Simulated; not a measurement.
## Effective band structure of WSi2 with Al on a Si site

Wanted: the spectral function A(k,E) of WSi2 with Al on a Si site along the parent's path. Spin–orbit coupling is left out of the bands throughout.

Program: an electronic-structure code. Level of theory: DFT, PBE, plane-wave PAW, default files, scalar-relativistic. Results are calculated unless marked as measured.

### 1. The host crystal

Symmetry: I4/mmm, No. 139, tetragonal system. Conventional cell: a = 3.214 Å, b = 3.214 Å, c = 7.830 Å, α = 90.00°, β = 90.00°, γ = 90.00°. Nearest to W lie 10 Si at 2.62 Å. Nearest to Si lie 5 Si at 2.59 to 2.63 Å and 5 W at 2.62 Å. Farther neighbours are not listed.

### 2. The host crystal

The perfect host is the reference for the supercell.

The input, input.yaml:

```yaml
crystal:
  lattice:
    - [-1.6069, 1.6069, 3.91495]
    - [1.6069, -1.6069, 3.91495]
    - [1.6069, 1.6069, -3.91495]
  atoms:
    - { symbol: W, position: [0.0, 0.0, 0.0] }
    - { symbol: Si, position: [0.6653, 0.6653, 0.0] }
    - { symbol: Si, position: [0.3347, 0.3347, 0.0] }
kpoints:
  mp_grid: { grid: [10, 10, 10] }
scf:
  occupations: { method: fermi_dirac, width: 0.05 }
  n_extra_bands: 4
hamiltonian:
  xc: pbe
  pseudopotentials: { kind: paw }
output:
  forces: true
  stress: true
```

Launch:

```sh
> dft run input.yaml --threads 2 --pin off --max-ram 6144MiB --backend cpu --events-out ev --progress --plain --runs-dir out
```

Numbers of over 12 decimals in the logs are rounded to 6 here.

Output:

```text
scf.n_extra_bands = 4 over 11 filled bands (N_el = 22.0): the run solves 15 bands
Engine: dft, aarch64-unknown-linux-gnu
Pseudopotentials: kind: paw
Pseudopotential: W, paw, valence charge 14, recommended cutoff 420 eV (normal), W.paw
Pseudopotential: Si, paw, valence charge 4, recommended cutoff 420 eV (normal), Si.paw
Functional definition: PBE
  parameter kappa = 0.804
  parameter beta = 0.066725
  exchange = pbe_x(kappa = kappa, mu = beta*pi^2/3)
  correlation = pbe_c(beta = beta)
Crystal: 3 atoms, lattice volume = 40.436 Å³
Basis set: ecut = 420 eV, 793 PW (Γ), exchange–correlation on 64×64×64 points (8 copies of the dense FFT grid, shifted against one another)
Bands: 15, of which v1, the nominal top of the filled ones, is band 11 counted from 1 (10 counted from 0)
Symmetry: 16 space group operations
Space group: I4/mmm (ITA 139), of the structure as read, at distance tolerance 3.4e-5 Å
k-points: 102 of 1000
Non-local potential: W, projectors of the file, l = 0: 3, l = 1: 2, l = 2: 2, l = 3: 1
Non-local potential: Si, projectors of the file, l = 0: 2, l = 1: 2, l = 2: 2
PAW form: soft (Blöchl's): semilocal exchange-correlation on the pseudo side does not see the compensation charge
PAW one-centre angular grid: W, 590 points (default); XC on 64 Gauss nodes
PAW one-centre angular grid: Si, 110 points (default); XC on 64 Gauss nodes
Initial density: superposition of atomic densities (neutral atoms: chi_scale 0, normalization atom), corrected by the library's trained network
Initial wavefunctions: pseudopotential atomic-orbital guess
Functional: x = pbe(κ = 0.804, μ = 0.219515), c = pbe(β = 0.066725)
SCF iter   1: F=—  HF=-11657.453007 eV  |F-HF|=—  |Δ(HF+E_count)|=         —  Δρ=3.33e-3  dr2=1.76e-3  ethr=1.77e-3  ⟨swp⟩=5.4  Hψ=8973  notcnv=0
preconditioner: auto → Kerker (q_TF=auto, 2.465 Å⁻¹)  [metal: Δε(μ)=0.014 eV  Ē_g=8.125 eV  σ=0.050 eV  W_gap=0.07  n_scr=10 (ndim 8)  ℏωp=21.8 eV  f_vac=0.000  D(μ)=0.44/eV (n_scr^D=0)]
SCF iter   2: F=—  HF=-11657.453359 eV  |F-HF|=—  |Δ(HF+E_count)|=   3.52e-4  Δρ=1.90e-3  dr2=6.80e-4  ethr=8.02e-6  ⟨swp⟩=1.1  Hψ=2390  notcnv=0
SCF iter   3: F=—  HF=-11657.453497 eV  |F-HF|=—  |Δ(HF+E_count)|=   1.38e-4  Δρ=2.14e-4  dr2=2.26e-5  ethr=3.09e-6  ⟨swp⟩=2.5  Hψ=2231  notcnv=0
SCF iter   4: F=—  HF=-11657.453502 eV  |F-HF|=—  |Δ(HF+E_count)|=   4.76e-6  Δρ=8.35e-5  dr2=1.79e-6  ethr=1.03e-7  ⟨swp⟩=2.5  Hψ=2156  notcnv=0
SCF iter   5: F=—  HF=-11657.453502 eV  |F-HF|=—  |Δ(HF+E_count)|=   1.22e-7  Δρ=1.31e-5  dr2=1.02e-7  ethr=8.14e-9  ⟨swp⟩=2.0  Hψ=2134  notcnv=0
SCF iter   6: F=-11657.453502 eV  HF=-11657.453502 eV  |F-HF|=1.39e-9  |Δ(HF+E_count)|=   1.18e-8  Δρ=2.57e-6  dr2=3.00e-9  ethr=4.55e-10  ⟨swp⟩=4.0  Hψ=4826  notcnv=0
SCF 1 converged in 6 iterations: F = -11657.453502 eV  dr2 = 3.00e-9
  greatest PAW one-centre occupation: 0.999 electrons in one spin orbital (limit 2), on the W atom at site 0 (counted from 0), in its partial waves of l = 0
SCF converged after 6 iterations
Free energy (F): -11657.453502 eV
Harris-Foulkes:  -11657.453502 eV  (|F-HF|=1.39e-9)
Internal energy: -11657.450184 eV  (E = F + TS)
E sigma→0 (E₀):  -11657.451843 eV
Entropy (-TS):   -0.003318 eV (-1.106 meV/atom)
Fermi energy:    16.747207 eV
--- Per-component energies (eV) ---
  E_band       = -80.160472
  E_kinetic    = 541.601918
  E_local      = -946.609949  (includes V_loc(G=0)·N_el)
  E_nonlocal   = 50.701083
  E_hartree    = 371.776461
  E_xc         = -382.068766
  E_vxc        = -338.778175  (∫ρ·V_xc dr)
  E_paw        = -9588.368239  (= ΣΔE_a)
  E_vpaw       = -130.629586  (= ΣTr[D̂ρ^β])
  E_aug_tail   = -0.000067  (compensation charges beyond the density's cutoff)
  E_ewald      = -1704.482625
  E_smearing   = -0.003318  (= −TS)
  E_closure    = 0.000000  (closes the sum)
  Σ components = -11657.453502   (vs F -11657.453502, Δ=0.00e0)
--- Forces (eV/Å), atoms counted from 1 ---
  atom   1  W      0.00000000     0.00000000     0.00000000
  atom   2  Si    -0.00000000     0.00000000     0.04323269
  atom   3  Si    -0.00000000    -0.00000000    -0.04323269
  max |Σ_I F_I| component: 2.78e-17 eV/Å
--- Stress (GPa, compression-positive) ---
        3.194327      -0.000000      -0.000000
       -0.000000       3.194327      -0.000000
       -0.000000       0.000000       3.510782
  P = ⅓ Tr σ = 3.2998 GPa (32.998 kbar)
```

Wall time 2.4 s (2 threads of Arm Neoverse V1, shared host); peak memory 0.35 GiB.

This step gave:

```
free energy             : -11657.4535 eV
energy at zero smearing : -11657.4518 eV
smearing term TS        : 0.003318 eV
Fermi energy            : 16.75 eV
symmetry operations     : 16
pressure                : 3.300 GPa
```

At this lattice the functional leaves a pressure of 3.3 GPa, which widens the bands against the functional's own equilibrium.

The run ends at a pressure of 3.30 GPa, with forces up to 0.043 eV/Å.

### 3. Relaxing the atoms

System of this step: AlSi15W8. The cell holds 24 atoms: 8 W, 15 Si and 1 Al. Cell: a = 6.428 Å, b = 6.428 Å, c = 7.830 Å, α = 90.0°, β = 90.0°, γ = 90.0°. It derives from Si2W. How the cell was made: dopant; site: Si; dopant: Al. Nearest the centre at fractional (0.250, 0.250, 0.835): Al20 at 0.00 Å, Si12 at 2.59 Å, W3 at 2.62 Å, W1 at 2.62 Å, W5 at 2.62 Å, W2 at 2.62 Å, W4 at 2.62 Å, Si9 at 2.63 Å.

Atoms near a foreign or missing neighbour move off the ideal sites, so they are relaxed first.

The input, input.yaml:

```yaml
crystal:
  lattice:
    - [6.4276, 0.0, 0.0]
    - [0.0, 6.4276, 0.0]
    - [0.0, 0.0, 7.8299]
  atoms:
    - { symbol: W, position: [0.0, 0.0, 0.0] }
    - { symbol: W, position: [0.5, 0.0, 0.0] }
    - { symbol: W, position: [0.0, 0.5, 0.0] }
    - { symbol: W, position: [0.25, 0.25, 0.5] }
    - { symbol: W, position: [0.5, 0.5, 0.0] }
    - { symbol: W, position: [0.75, 0.25, 0.5] }
    - { symbol: W, position: [0.25, 0.75, 0.5] }
    - { symbol: W, position: [0.75, 0.75, 0.5] }
    - { symbol: Si, position: [0.0, 0.0, 0.6653] }
    - { symbol: Si, position: [0.5, 0.0, 0.6653] }
    - { symbol: Si, position: [0.0, 0.5, 0.6653] }
    - { symbol: Si, position: [0.25, 0.25, 0.1653] }
    - { symbol: Si, position: [0.5, 0.5, 0.6653] }
    - { symbol: Si, position: [0.75, 0.25, 0.1653] }
    - { symbol: Si, position: [0.25, 0.75, 0.1653] }
    - { symbol: Si, position: [0.75, 0.75, 0.1653] }
    - { symbol: Si, position: [0.0, 0.0, 0.3347] }
    - { symbol: Si, position: [0.5, 0.0, 0.3347] }
    - { symbol: Si, position: [0.0, 0.5, 0.3347] }
    - { symbol: Al, position: [0.25, 0.25, 0.8347] }
    - { symbol: Si, position: [0.5, 0.5, 0.3347] }
    - { symbol: Si, position: [0.75, 0.25, 0.8347] }
    - { symbol: Si, position: [0.25, 0.75, 0.8347] }
    - { symbol: Si, position: [0.75, 0.75, 0.8347] }
kpoints:
  mp_grid: { grid: [6, 6, 4] }
scf:
  occupations: { method: fermi_dirac, width: 0.05 }
  n_extra_bands: 25
hamiltonian:
  xc: pbe
  pseudopotentials: { kind: paw }
output:
  forces: true
relax:
  f_tol: 0.04
  max_steps: 40
```

Output:

```text
[...]
Crystal: 24 atoms, lattice volume = 323.485 Å³
Basis set: ecut = 420 eV, 6295 PW (Γ), exchange–correlation on 90×90×108 points (8 copies of the dense FFT grid, shifted against one another)
Bands: 113, of which v1, the nominal top of the filled ones, is band 88 counted from 1 (87 counted from 0)
Symmetry: 8 space group operations
[...]
k-points: 30 of 144 (time reversal used)
[...]
SCF iter   1: F=—  HF=-93161.071795 eV  |F-HF|=—  |Δ(HF+E_count)|=         —  Δρ=3.81e-3  dr2=4.44e-2  ethr=1.77e-3  ⟨swp⟩=6.2  Hψ=14519  notcnv=0  defer=82
[...]
SCF iter   6: F=-93161.065430 eV  HF=-93161.065431 eV  |F-HF|=1.39e-7  |Δ(HF+E_count)|=   7.35e-7  Δρ=4.75e-6  dr2=1.82e-7  ethr=1.96e-9  ⟨swp⟩=2.0  Hψ=8034  notcnv=0
SCF 1 converged in 6 iterations: F = -93161.065430 eV  dr2 = 1.82e-7
[...]
relax step   1: F+E_penalty+E_count = -93161.06543043 eV  Δ(F+E_penalty+E_count) = +0.000e0 eV  max|allowed force component| = 8.356e-1 eV/Å  Δτ_max = 0.0000 Å  (6 SCF iters, dr2 threshold 4.00e-5 eV, accepted)
[...]
iter 1 solved again at ethr=2.12e-4 eV; its pass at ethr=3.10e-3 eV (dr2=3.71e-1 eV) is discarded
[...]
SCF iter   6: F=-93161.059746 eV  HF=-93161.059746 eV  |F-HF|=3.47e-8  |Δ(HF+E_count)|=   5.66e-7  Δρ=3.68e-6  dr2=5.88e-8  ethr=1.59e-9  ⟨swp⟩=1.7  Hψ=8102  notcnv=0
SCF 2 converged in 6 iterations: F = -93161.059746 eV  dr2 = 5.88e-8
relax step   2: F+E_penalty+E_count = -93161.05974646 eV  Δ(F+E_penalty+E_count) = +5.684e-3 eV  max|allowed force component| = 7.498e-1 eV/Å  Δτ_max = 0.0752 Å  (6 SCF iters, dr2 threshold 4.36e-5 eV, rejected (line search))
SCF iter   1: F=—  HF=-93161.186343 eV  |F-HF|=—  |Δ(HF+E_count)|=         —  Δρ=3.43e-3  dr2=1.22e-1  ethr=6.82e-4  ⟨swp⟩=4.2  Hψ=6853  notcnv=0  defer=492
[...]
SCF iter   6: F=-93161.163311 eV  HF=-93161.163311 eV  |F-HF|=1.52e-8  |Δ(HF+E_count)|=   1.66e-7  Δρ=2.36e-6  dr2=2.49e-8  ethr=5.71e-11  ⟨swp⟩=4.9  Hψ=10677  notcnv=0
SCF 3 converged in 6 iterations: F = -93161.163311 eV  dr2 = 2.49e-8
relax step   3: F+E_penalty+E_count = -93161.16331128 eV  Δ(F+E_penalty+E_count) = -9.788e-2 eV  max|allowed force component| = 1.343e-1 eV/Å  Δτ_max = 0.0367 Å  (6 SCF iters, accepted)
SCF iter   1: F=—  HF=-93161.166242 eV  |F-HF|=—  |Δ(HF+E_count)|=         —  Δρ=4.77e-4  dr2=1.15e-3  ethr=2.70e-5  ⟨swp⟩=2.2  Hψ=5819  notcnv=0  defer=493
[...]
SCF iter   6: F=-93161.165964 eV  HF=-93161.165964 eV  |F-HF|=3.78e-10  |Δ(HF+E_count)|=   2.97e-9  Δρ=3.03e-7  dr2=5.42e-10  ethr=7.15e-12  ⟨swp⟩=2.0  Hψ=8176  notcnv=0
SCF 4 converged in 6 iterations: F = -93161.165964 eV  dr2 = 5.42e-10
relax step   4: F+E_penalty+E_count = -93161.16596356 eV  Δ(F+E_penalty+E_count) = -2.652e-3 eV  max|allowed force component| = 1.841e-2 eV/Å  Δτ_max = 0.0104 Å  (6 SCF iters, accepted)
SCF converged after 6 iterations
Free energy (F): -93161.165964 eV
[...]
Internal energy: -93161.121939 eV  (E = F + TS)
E sigma→0 (E₀):  -93161.143951 eV
Entropy (-TS):   -0.044024 eV (-1.834 meV/atom)
Fermi energy:    16.351822 eV
[...]
--- Forces (eV/Å), atoms counted from 1 ---
  atom   1  W     -0.00197037    -0.00197037     0.00254690
  atom   2  W      0.00197037    -0.00197037     0.00254690
  atom   3  W     -0.00197037     0.00197037     0.00254690
  atom   4  W     -0.00000000     0.00000000     0.01841127
  atom   5  W      0.00197037     0.00197037     0.00254690
  atom   6  W      0.00000000     0.00000000    -0.00475274
  atom   7  W     -0.00000000     0.00000000    -0.00475274
  atom   8  W     -0.00000000     0.00000000    -0.00690534
  atom   9  Si     0.00507093     0.00507093     0.00067058
  atom  10  Si    -0.00507093     0.00507093     0.00067058
  atom  11  Si     0.00507093    -0.00507093     0.00067058
  atom  12  Si    -0.00000000     0.00000000     0.01077519
  atom  13  Si    -0.00507093    -0.00507093     0.00067058
  atom  14  Si    -0.00000000     0.00000000     0.00291060
  atom  15  Si     0.00000000     0.00000000     0.00291060
  atom  16  Si    -0.00000000     0.00000000     0.00527832
  atom  17  Si    -0.00319455    -0.00319455    -0.00200406
  atom  18  Si     0.00319455    -0.00319455    -0.00200406
  atom  19  Si    -0.00319455     0.00319455    -0.00200406
  atom  20  Al     0.00000000     0.00000000    -0.00574919
  atom  21  Si     0.00319455     0.00319455    -0.00200406
  atom  22  Si     0.00000000     0.00000000    -0.00391349
  atom  23  Si     0.00000000     0.00000000    -0.00391349
  atom  24  Si     0.00000000     0.00000000    -0.01515427
  max |Σ_I F_I| component: 1.60e-6 eV/Å
--- Relaxed structure (4 steps of the walk, 3 accepted, 0 SCFs on fresh bases) ---
  F+E_penalty+E_count = -93161.16596356 eV   max|allowed force component| = 1.841e-2 eV/Å
  atoms:
    - { symbol: W, position: [-0.00319867, -0.00319867, 0.00241384] }
    - { symbol: W, position: [0.503199, -0.00319867, 0.00241384] }
    - { symbol: W, position: [-0.00319867, 0.503199, 0.00241384] }
    - { symbol: W, position: [0.250000, 0.250000, 0.494590] }
    - { symbol: W, position: [0.503199, 0.503199, 0.00241384] }
    - { symbol: W, position: [0.750000, 0.250000, 0.500015] }
    - { symbol: W, position: [0.250000, 0.750000, 0.500015] }
    - { symbol: W, position: [0.750000, 0.750000, 0.500940] }
    - { symbol: Si, position: [0.000677623, 0.000677623, 0.665985] }
    - { symbol: Si, position: [0.499322, 0.000677623, 0.665985] }
    - { symbol: Si, position: [0.000677623, 0.499322, 0.665985] }
    - { symbol: Si, position: [0.250000, 0.250000, 0.161316] }
    - { symbol: Si, position: [0.499322, 0.499322, 0.665985] }
    - { symbol: Si, position: [0.750000, 0.250000, 0.166949] }
    - { symbol: Si, position: [0.250000, 0.750000, 0.166949] }
    - { symbol: Si, position: [0.750000, 0.750000, 0.166755] }
    - { symbol: Si, position: [8.862477674553863e-5, 8.862477674553864e-5, 0.333740] }
    - { symbol: Si, position: [0.499911, 8.862477674553864e-5, 0.333740] }
    - { symbol: Si, position: [8.862477674553863e-5, 0.499911, 0.333740] }
    - { symbol: Al, position: [0.250000, 0.250000, 0.831075] }
    - { symbol: Si, position: [0.499911, 0.499911, 0.333740] }
    - { symbol: Si, position: [0.750000, 0.250000, 0.834755] }
    - { symbol: Si, position: [0.250000, 0.750000, 0.834755] }
    - { symbol: Si, position: [0.750000, 0.750000, 0.833333] }
```

Wall time 2.7 min (2 threads); peak memory 1.2 GiB; 5.4 min of CPU time.

This run has no spin polarisation although its electron count is odd.

Relaxation path:

| step | energy less that of the first step (eV) | largest force component (eV/Å) |
| --- | --- | --- |
| 1 | 0.0000 | 0.8356 |
| 2 | 0.0057 | 0.7498 |
| 3 | -0.0979 | 0.1343 |
| 4 | -0.1005 | 0.0184 |

Relaxation step 2 was tried and not accepted.

The run keeps the 8 symmetry operations that it works with, so distortions that break them were not tested.

The atoms that moved most (Å):

| atom | dx | dy | dz | length |
| --- | --- | --- | --- | --- |
| W4 | 0.000 | 0.000 | -0.042 | 0.042 |
| W1 | -0.021 | -0.021 | 0.019 | 0.035 |
| W2 | 0.021 | -0.021 | 0.019 | 0.035 |
| W3 | -0.021 | 0.021 | 0.019 | 0.035 |
| W5 | 0.021 | 0.021 | 0.019 | 0.035 |
| Si12 | 0.000 | 0.000 | -0.031 | 0.031 |
| Al20 | 0.000 | 0.000 | -0.028 | 0.028 |
| Si14 | 0.000 | 0.000 | 0.013 | 0.013 |

Numbers from this step:

| Item | Value |
| --- | --- |
| free energy | -93161.1660 eV |
| energy at zero smearing | -93161.1440 eV |
| smearing term TS | 0.04402 eV |
| Fermi energy | 16.35 eV |
| symmetry operations | 8 |

The relaxation ends 4.2 meV an atom lower, with a largest force component of 0.018 eV/Å.

(Continued in part 2 of 3.)

[Logs are printed without paths, hosts, clocks, repeated set-up lines and the standing remarks that a program may print on its own settings, such as how far it seeks lower states.]

[Hosts, paths, dates, database ids (printed as entryN), source tags and the programs' standing remarks are cut or masked in the printed files.]

[Maps of the electrostatic potential energy from the program leave out the sawtooth potential of an applied field or a dipole correction, so their vacuum need not be flat; work functions include it.]
